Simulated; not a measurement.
# Collinear magnetic orders of EuCuAs

A self-consistent run ends on one state, which hangs on the start. Several orders of EuCuAs are therefore started and their energies compared.

Calculated with an electronic-structure code; PBE with U = 6 eV on Eu f; plane-wave spin-polarised DFT, collinear, PAW, self-consistent single point; PAW set soft_1.

Experimental background.

For EuCuAs, hexagonal BeZrSi-type (powder, zero field, 1.5 K), “Interplay between Magnetism and Topology: Large Topological Hall Effect in an Antiferromagnetic Topological Insulator, EuCuAs” (2023, pmc:10273232) gives, by powder neutron diffraction: moment (ordered moment per Eu2+ in the helical phase) 6.95 ± 0.02 μB [refined ordered moment in an incommensurate helical structure, not a collinear state].

## Step 1: Starting point

It takes space group P6_3/mmc (No. 194, hexagonal). Conventional cell: a = 4.199 Å, b = 4.199 Å, c = 8.334 Å, α = 90.00°, β = 90.00°, γ = 120.00°. Eu has 6 As at 3.20 Å and 6 Cu at 3.20 Å nearest. Nearest to Cu lie 3 As at 2.42 Å and 6 Eu at 3.20 Å. Nearest to As lie 3 Cu at 2.42 Å and 6 Eu at 3.20 Å. Farther neighbours are not listed.

Structure file:

```cif
data_structure
_symmetry_space_group_name_H-M 'P 1'
_symmetry_Int_Tables_number 1
_cell_length_a 4.1988
_cell_length_b 4.1988
_cell_length_c 8.3340
_cell_angle_alpha 90.000
_cell_angle_beta 90.000
_cell_angle_gamma 120.000
_cell_volume 127.24
loop_
_atom_site_label
_atom_site_type_symbol
_atom_site_fract_x
_atom_site_fract_y
_atom_site_fract_z
_atom_site_occupancy
Eu1 Eu 0.00000 0.00000 0.50000 1
Eu2 Eu 0.00000 0.00000 0.00000 1
Cu3 Cu 0.66667 0.33333 0.25000 1
Cu4 Cu 0.33333 0.66667 0.75000 1
As5 As 0.33333 0.66667 0.25000 1
As6 As 0.66667 0.33333 0.75000 1
```

## Step 2: Order 1, typed as ferro ++

The density is converged from the given moments; the state reached depends on that start.

All moments start parallel, the simplest order.

input.yaml reads:

```yaml
crystal:
  lattice:
    - [4.1987926088, 0.0, 0.0]
    - [-2.0993963044, 3.6362610644, 0.0]
    - [0.0, 0.0, 8.33399635]
  atoms:
    - { symbol: Eu, position: [0.0, 0.0, 0.5], spin: 7.0 }
    - { symbol: Eu, position: [0.0, 0.0, 0.0], spin: 7.0 }
    - { symbol: Cu, position: [0.66666667, 0.33333333, 0.25] }
    - { symbol: Cu, position: [0.33333333, 0.66666667, 0.75] }
    - { symbol: As, position: [0.33333333, 0.66666667, 0.25] }
    - { symbol: As, position: [0.66666667, 0.33333333, 0.75] }
magnetization:
  spin_polarized: true
kpoints:
  mp_grid: { grid: [8, 8, 4] }
hamiltonian:
  xc: pbe
  hubbard:
    sites: [{ species: Eu, l: f, u_eff: 6.0 }]
    projectors: ortho-atomic
  pseudopotentials: { kind: paw, paw: { folder: soft_1 } }
scf:
  occupations: { method: fermi_dirac, width: 0.05 }
  lower_state_search: "off"
checkpoint:
  write: ground.run
  compress: false
  write_wavefunctions: false
  write_every: 100000
```

Command:

```
dft run input.yaml --threads 4 --pin off --max-ram 15360MiB --backend cpu --events-out ev --progress --plain --runs-dir out
```

Numbers of over 12 decimals in the logs are rounded to 6 here.

The log of the run:

```text
Engine: dft, aarch64-unknown-linux-gnu
Pseudopotentials: kind: paw
Pseudopotential: Eu, paw, valence charge 17, recommended cutoff 420 eV (normal), soft_1/Eu.paw
Pseudopotential: Cu, paw, valence charge 19, recommended cutoff 420 eV (normal), soft_1/Cu.paw
Pseudopotential: As, paw, valence charge 15, recommended cutoff 420 eV (normal), soft_1/As.paw
Functional definition: PBE
  parameter kappa = 0.804
  parameter beta = 0.066725
  exchange = pbe_x(kappa = kappa, mu = beta*pi^2/3)
  correlation = pbe_c(beta = beta)
Crystal: 6 atoms, lattice volume = 127.243 Å³
Basis set: ecut = 420 eV, 2457 PW (Γ)
Bands: 70, of which v1, the nominal top of the filled ones, is band 51 counted from 1 (50 counted from 0)
Symmetry: 24 space group operations
Space group: P63/mmc (ITA 194), of the structure as read, at distance tolerance 5.0e-5 Å
Magnetic group: BNS 194.263 (UNI 1493), of the structure as read, at distance tolerance 5.0e-5 Å
k-points: 30 of 256
Non-local potential: Eu, projectors of the file, l = 0: 3, l = 1: 2, l = 2: 2, l = 3: 3
Non-local potential: Cu, projectors of the file, l = 0: 3, l = 1: 2, l = 2: 3, l = 3: 1
Non-local potential: As, projectors of the file, l = 0: 2, l = 1: 2, l = 2: 3, l = 3: 1
PAW form: soft (Blöchl's): semilocal exchange-correlation on the pseudo side does not see the compensation charge
PAW one-centre angular grid: Eu, 590 points (default); XC on 64 Gauss nodes
PAW one-centre angular grid: Cu, 590 points (default); XC on 64 Gauss nodes
PAW one-centre angular grid: As, 590 points (default); XC on 64 Gauss nodes
Initial density: superposition of atomic densities (chi_scale 0.1, normalization cell)
Starting moments: Σ|m| = 14 μB on 2 of 6 sites
Initial wavefunctions: pseudopotential atomic-orbital guess
Functional: x = pbe(κ = 0.804, μ = 0.219515), c = pbe(β = 0.066725)
SCF iter   1: F=—  HF=-40501.607169 eV  |F-HF|=—  |Δ(HF+E_count)|=         —  Δρ=2.71e-1 (↑2.71e-1 ↓2.03e-1)  dr2=6.87e1  dr2_m=4.71e1  M=14.874 μB ∫|m|=15.976 μB  β_m=1.00  ethr=3.10e-3  ⟨swp⟩=5.5  Hψ=15302  notcnv=0  defer=4
preconditioner: auto → Kerker (q_TF=auto, 2.630 Å⁻¹)  [metal: Δε(μ)=0.010 eV  Ē_g=10.338 eV  σ=0.050 eV  W_gap=0.05  n_scr=36 (ndim 8)  ℏωp=25.9 eV  f_vac=0.000  D(μ)=4.42/eV (n_scr^D=36)]
spin=Collinear: Kerker preconditioning applied to the charge; magnetization (m = ρ↑ − ρ↓) channel mixes plain (no charge-response kernel on spin).
SCF iter   2: F=—  HF=-40488.853319 eV  |F-HF|=—  |Δ(HF+E_count)|=    1.28e1  Δρ=7.64e-2 (↑7.64e-2 ↓4.25e-2)  dr2=7.33e0  dr2_m=1.01e0  M=14.013 μB ∫|m|=14.592 μB  β_m=1.00  ethr=3.10e-3  ⟨swp⟩=4.2  Hψ=12149  notcnv=0  defer=430
SCF iter   3: F=—  HF=-40490.734271 eV  |F-HF|=—  |Δ(HF+E_count)|=    1.88e0  Δρ=2.41e-2 (↑2.41e-2 ↓9.83e-3)  dr2=1.26e0  dr2_m=1.11e-1  M=14.043 μB ∫|m|=14.500 μB  β_m=1.00  ethr=3.10e-3  ⟨swp⟩=3.0  Hψ=9712  notcnv=0  defer=432
SCF iter   4: F=—  HF=-40495.541883 eV  |F-HF|=—  |Δ(HF+E_count)|=    4.81e0  Δρ=1.66e-2 (↑1.66e-2 ↓1.61e-2)  dr2=1.03e0  dr2_m=1.25e-2  M=14.051 μB ∫|m|=14.447 μB  β_m=1.00  ethr=1.24e-3  ⟨swp⟩=3.4  Hψ=9758  notcnv=0  defer=434
SCF iter   5: F=—  HF=-40498.484998 eV  |F-HF|=—  |Δ(HF+E_count)|=    2.94e0  Δρ=1.04e-2 (↑1.04e-2 ↓9.03e-3)  dr2=2.81e-1  dr2_m=2.38e-3  M=14.039 μB ∫|m|=14.394 μB  β_m=0.30  ethr=1.01e-3  ⟨swp⟩=2.8  Hψ=8176  notcnv=0  defer=434
Mixer restart at iter 5: flushing history
spin-set hold released at iteration 5 (site moments contracting): the magnetisation degrees of freedom join the quasi-Newton model from the next iteration; the mixer history was flushed
SCF iter   6: F=—  HF=-40499.563147 eV  |F-HF|=—  |Δ(HF+E_count)|=    1.08e0  Δρ=4.35e-3 (↑4.17e-3 ↓4.35e-3)  dr2=7.59e-2  dr2_m=3.20e-3  M=14.043 μB ∫|m|=14.394 μB  β_m=0.64  ethr=2.75e-4  ⟨swp⟩=2.2  Hψ=8197  notcnv=0  defer=434
SCF iter   7: F=—  HF=-40501.107363 eV  |F-HF|=—  |Δ(HF+E_count)|=    1.54e0  Δρ=1.95e-2 (↑1.95e-2 ↓1.73e-2)  dr2=9.95e-1  dr2_m=1.50e-2  M=14.027 μB ∫|m|=14.334 μB  β_m=0.46  ethr=7.44e-5  ⟨swp⟩=4.3  Hψ=11111  notcnv=0  defer=434
SCF iter   8: F=—  HF=-40500.883171 eV  |F-HF|=—  |Δ(HF+E_count)|=   2.24e-1  Δρ=2.87e-3 (↑2.87e-3 ↓1.83e-3)  dr2=1.05e-2  dr2_m=5.07e-3  M=14.043 μB ∫|m|=14.367 μB  β_m=0.73  ethr=7.44e-5  ⟨swp⟩=3.0  Hψ=9639  notcnv=0  defer=430
SCF iter   9: F=—  HF=-40500.887792 eV  |F-HF|=—  |Δ(HF+E_count)|=   4.62e-3  Δρ=6.88e-4 (↑6.88e-4 ↓6.60e-4)  dr2=3.64e-3  dr2_m=2.50e-5  M=14.045 μB ∫|m|=14.377 μB  β_m=0.67  ethr=1.02e-5  ⟨swp⟩=2.5  Hψ=7500  notcnv=0  defer=430
SCF iter  10: F=—  HF=-40500.887147 eV  |F-HF|=—  |Δ(HF+E_count)|=   6.45e-4  Δρ=9.31e-4 (↑9.31e-4 ↓6.51e-4)  dr2=2.16e-3  dr2_m=1.07e-4  M=14.045 μB ∫|m|=14.377 μB  β_m=0.83  ethr=3.57e-6  ⟨swp⟩=2.4  Hψ=7202  notcnv=0  defer=430
SCF iter  11: F=—  HF=-40500.887139 eV  |F-HF|=—  |Δ(HF+E_count)|=   7.42e-6  Δρ=3.73e-4 (↑3.73e-4 ↓2.33e-4)  dr2=5.09e-4  dr2_m=1.68e-5  M=14.045 μB ∫|m|=14.381 μB  β_m=0.85  ethr=2.12e-6  ⟨swp⟩=2.2  Hψ=5824  notcnv=0  defer=430
SCF iter  12: F=—  HF=-40500.887068 eV  |F-HF|=—  |Δ(HF+E_count)|=   7.07e-5  Δρ=1.28e-4 (↑1.28e-4 ↓1.13e-4)  dr2=1.18e-4  dr2_m=1.11e-6  M=14.045 μB ∫|m|=14.382 μB  β_m=0.93  ethr=4.99e-7  ⟨swp⟩=2.1  Hψ=6167  notcnv=0  defer=430
SCF iter  13: F=—  HF=-40500.887055 eV  |F-HF|=—  |Δ(HF+E_count)|=   1.35e-5  Δρ=5.28e-5 (↑5.28e-5 ↓3.22e-5)  dr2=1.15e-5  dr2_m=3.73e-7  M=14.046 μB ∫|m|=14.383 μB  β_m=0.82  ethr=1.16e-7  ⟨swp⟩=2.2  Hψ=6487  notcnv=0  defer=430
SCF iter  14: F=—  HF=-40500.887052 eV  |F-HF|=—  |Δ(HF+E_count)|=   3.34e-6  Δρ=3.74e-5 (↑3.74e-5 ↓2.80e-5)  dr2=3.64e-6  dr2_m=4.57e-8  M=14.046 μB ∫|m|=14.383 μB  β_m=0.81  ethr=1.13e-8  ⟨swp⟩=2.1  Hψ=6785  notcnv=0  defer=430
SCF iter  15: F=—  HF=-40500.887051 eV  |F-HF|=—  |Δ(HF+E_count)|=   2.92e-7  Δρ=1.39e-5 (↑1.39e-5 ↓1.23e-5)  dr2=6.78e-7  dr2_m=4.11e-8  M=14.046 μB ∫|m|=14.383 μB  β_m=0.91  ethr=3.56e-9  ⟨swp⟩=2.0  Hψ=6225  notcnv=0  defer=430
SCF iter  16: F=—  HF=-40500.887051 eV  |F-HF|=—  |Δ(HF+E_count)|=   5.64e-8  Δρ=5.05e-6 (↑5.05e-6 ↓4.78e-6)  dr2=1.44e-7  dr2_m=4.05e-10  M=14.046 μB ∫|m|=14.383 μB  β_m=0.95  ethr=6.65e-10  ⟨swp⟩=2.0  Hψ=6602  notcnv=0  defer=430
SCF iter  17: F=-40500.887051 eV  HF=-40500.887051 eV  |F-HF|=2.09e-9  |Δ(HF+E_count)|=   5.35e-9  Δρ=1.43e-6 (↑1.43e-6 ↓1.41e-6)  dr2=1.11e-8  dr2_m=7.31e-10  M=14.046 μB ∫|m|=14.383 μB  ethr=9.80e-11  ⟨swp⟩=12.7  Hψ=17011  notcnv=0
SCF 1 converged in 17 iterations: F = -40500.887051 eV  dr2 = 1.11e-8
  greatest PAW one-centre occupation: 1.001 electrons in one spin orbital (limit 2), on the Eu atom at site 1 (counted from 0), in its partial waves of l = 0
SCF converged after 17 iterations
Magnetization: 14.0456 μB (58.0228 up, 43.9772 down)
Absolute magnetization: 14.3801 μB (∫|ρ↑−ρ↓|, with the PAW one-centre terms)
Spin contamination: 0.0303 ħ² per cell (⟨S²⟩ above its minimum at these occupations)
Per-site moments (μB) at R_I (Å): [(6.910185, 1.318555), (6.910185, 1.318555), (-0.020039, 0.999972), (-0.020039, 0.999972), (-0.043022, 0.999972), (-0.043022, 0.999972)]
Free energy (F): -40500.887051 eV
Harris-Foulkes:  -40500.887051 eV  (|F-HF|=2.09e-9)
Internal energy: -40500.882484 eV  (E = F + TS)
E sigma→0 (E₀):  -40500.884768 eV
Entropy (-TS):   -0.004568 eV (-0.761 meV/atom)
Fermi energy:    12.530647 eV
--- Per-component energies (eV) ---
  E_band       = -1262.667102
  E_kinetic    = 1309.740297
  E_local      = -18836.763812  (includes V_loc(G=0)·N_el)
  E_nonlocal   = 2359.728981
  E_hartree    = 8518.932975
  E_xc         = -573.530275
  E_vxc        = -670.165767  (∫ρ·V_xc dr)
  E_hubbard    = 0.384698  (on-site DFT+U / exact-exchange correction)
  E_vhub       = -40.983600  (the Hubbard potential's part of the band-sum identity)
  E_paw        = -20600.343475  (= ΣΔE_a)
  E_vpaw       = -2422.092137  (= ΣTr[D̂ρ^β])
  E_aug_tail   = 0.002057  (compensation charges beyond the density's cutoff)
  E_ewald      = -12679.033928
  E_smearing   = -0.004568  (= −TS)
  E_closure    = -0.000000  (closes the sum)
  Σ components = -40500.887051   (vs F -40500.887051, Δ=0.00e0)
Occupation matrices written to <dir>
```

Elapsed: 14 s, on 4 threads of Arm Neoverse V2, shared host; peak memory 0.84 GiB; 53 s of CPU time.

The column dr2 measures how far the density is from self-consistency, as an energy; F and HF (Harris–Foulkes) agree once it is small.

Site moment by atom:

| atom | site moment (μB) |
| --- | --- |
| Eu1 | 6.91 |
| Eu2 | 6.91 |
| Cu3 | -0.02 |
| Cu4 | -0.02 |
| As5 | -0.04 |
| As6 | -0.04 |

The run ends ferromagnetic, with moments up to 6.91 μB.

## Step 3: Start 2: antiferro +−

Opposed moments come next; the k mesh has the same density, so that energies compare.

Edit input.yaml of step 2 so:

```diff
@@ -7,3 +7,3 @@
     - { symbol: Eu, position: [0.0, 0.0, 0.5], spin: 7.0 }
-    - { symbol: Eu, position: [0.0, 0.0, 0.0], spin: 7.0 }
+    - { symbol: Eu, position: [0.0, 0.0, 0.0], spin: -7.0 }
     - { symbol: Cu, position: [0.66666667, 0.33333333, 0.25] }
```

The log of the run:

```text
[...]
Crystal: 6 atoms, lattice volume = 127.243 Å³
Basis set: ecut = 420 eV, 2457 PW (Γ)
Bands: 70, of which v1, the nominal top of the filled ones, is band 51 counted from 1 (50 counted from 0)
Symmetry: 12 space group operations
[...]
k-points: 35 of 256
[...]
Starting moments: Σ|m| = 14 μB on 2 of 6 sites
Starting magnetic order: altermagnet, g-wave, bulk spin-momentum locking; spin-degenerate planes through Γ normal to [0 0 1], [1 -1 0], [1 2 0], [2 1 0] of the run's lattice
[...]
SCF iter   1: F=—  HF=-40501.560449 eV  |F-HF|=—  |Δ(HF+E_count)|=         —  Δρ=2.39e-1 (↑2.39e-1 ↓2.38e-1)  dr2=6.75e1  dr2_m=4.68e1  M=0.000 μB ∫|m|=15.299 μB  β_m=1.00  ethr=3.10e-3  ⟨swp⟩=4.7  Hψ=18842  notcnv=0  defer=50
[...]
SCF iter  18: F=-40500.881901 eV  HF=-40500.881901 eV  |F-HF|=4.38e-9  |Δ(HF+E_count)|=   2.28e-8  Δρ=1.42e-6 (↑1.42e-6 ↓1.22e-6)  dr2=7.33e-9  dr2_m=6.58e-10  M=0.000 μB ∫|m|=14.336 μB  ethr=5.37e-11  ⟨swp⟩=3.7  Hψ=12224  notcnv=0
SCF 1 converged in 18 iterations: F = -40500.881901 eV  dr2 = 7.33e-9
[...]
SCF converged after 18 iterations
Magnetization: 0.0000 μB (51.0000 up, 51.0000 down)
Absolute magnetization: 14.3498 μB (∫|ρ↑−ρ↓|, with the PAW one-centre terms)
[...]
Per-site moments (μB) at R_I (Å): [(6.917667, 1.318555), (-6.917662, 1.318555), (-3.473082598111e-7, 0.999972), (-3.4730825974616545e-7, 0.999972), (-2.2433160005634575e-7, 0.999972), (-2.2433160017037237e-7, 0.999972)]
Free energy (F): -40500.881901 eV
[...]
Internal energy: -40500.878025 eV  (E = F + TS)
E sigma→0 (E₀):  -40500.879963 eV
Entropy (-TS):   -0.003876 eV (-0.646 meV/atom)
Fermi energy:    12.601550 eV
[...]
Occupation matrices written to <dir>
```

Run time: 17 s. Hardware: 4 threads; peak memory 0.92 GiB; 65 s of CPU time.

Site moment by atom:

| atom | site moment (μB) |
| --- | --- |
| Eu1 | 6.92 |
| Eu2 | -6.92 |
| Cu3 | 0.00 |
| Cu4 | 0.00 |
| As5 | 0.00 |
| As6 | 0.00 |

The run ends antiferromagnetic, with moments up to 6.92 μB, 0.858 meV an atom above the first run in free energy.

## Step 4: Run 3 (antiferro q=(0,1/2,0) +−−+)

Wavevectors q are in fractions of the reciprocal vectors of the first cell as typed.

The cell is doubled to 12 atoms to hold this order.

input.yaml, the sections that differ from step 3:

```yaml
crystal:
  lattice:
    - [4.1987926088, 0.0, 0.0]
    - [-4.1987926088, 7.2725221288, 0.0]
    - [0.0, 0.0, 8.33399635]
  atoms:
    - { symbol: Eu, position: [0.0, 0.0, 0.5], spin: 7.0 }
    - { symbol: Eu, position: [0.0, 0.5, 0.5], spin: -7.0 }
    - { symbol: Eu, position: [0.0, 0.0, 0.0], spin: -7.0 }
    - { symbol: Eu, position: [0.0, 0.5, 0.0], spin: 7.0 }
    - { symbol: Cu, position: [0.66666667, 0.166666665, 0.25] }
    - { symbol: Cu, position: [0.66666667, 0.666666665, 0.25] }
    - { symbol: Cu, position: [0.33333333, 0.333333335, 0.75] }
    - { symbol: Cu, position: [0.33333333, 0.833333335, 0.75] }
    - { symbol: As, position: [0.33333333, 0.333333335, 0.25] }
    - { symbol: As, position: [0.33333333, 0.833333335, 0.25] }
    - { symbol: As, position: [0.66666667, 0.166666665, 0.75] }
    - { symbol: As, position: [0.66666667, 0.666666665, 0.75] }
kpoints:
  mp_grid: { grid: [8, 4, 4] }
# magnetization, hamiltonian, scf, checkpoint: as in step 3
```

The log of the run:

```text
[...]
Crystal: 12 atoms, lattice volume = 254.485 Å³
Basis set: ecut = 420 eV, 4925 PW (Γ)
Bands: 140, of which v1, the nominal top of the filled ones, is band 102 counted from 1 (101 counted from 0)
Symmetry: 8 space group operations
[...]
k-points: 39 of 128
[...]
Starting moments: Σ|m| = 28 μB on 4 of 12 sites
[...]
Free energy (F): -81001.752657 eV
[...]
Internal energy: -81001.744953 eV  (E = F + TS)
E sigma→0 (E₀):  -81001.748805 eV
Entropy (-TS):   -0.007704 eV (-0.642 meV/atom)
Fermi energy:    12.625518 eV
[...]
Occupation matrices written to <dir>
[key lines of the parts left out:]
SCF converged after 16 iterations
Magnetization: 0.0000 μB (102.0000 up, 102.0000 down)
```

It took 37 s on 4 threads; peak memory 2.6 GiB; 2.4 min of CPU time.

Site moment by atom:

| atom | site moment (μB) |
| --- | --- |
| Eu1 | 6.91 |
| Eu2 | -6.91 |
| Eu3 | -6.91 |
| Eu4 | 6.91 |
| Cu5 | 0.00 |
| Cu6 | 0.00 |
| Cu7 | 0.00 |
| Cu8 | 0.00 |
| As9 | 0.00 |
| As10 | 0.00 |
| As11 | 0.00 |
| As12 | 0.00 |

The run ends antiferromagnetic, with moments up to 6.91 μB, 1.79 meV an atom above the first run in free energy.

(Continued in part 2 of 2.)

[Logs and program files are shortened in this print: banners, set-up blocks, solver, clock and traceback lines can be left out without a mark of their own.]

[Logs are printed without paths, hosts, clocks, repeated set-up lines and the standing remarks that a program may print on its own settings, such as how far it seeks lower states.]

[Hosts, paths, dates, database ids (printed as entryN), source tags and the programs' standing remarks are cut or masked in the printed files.]

[Where a cell is said to come from a database of computed structures, the database is the Materials Project.]
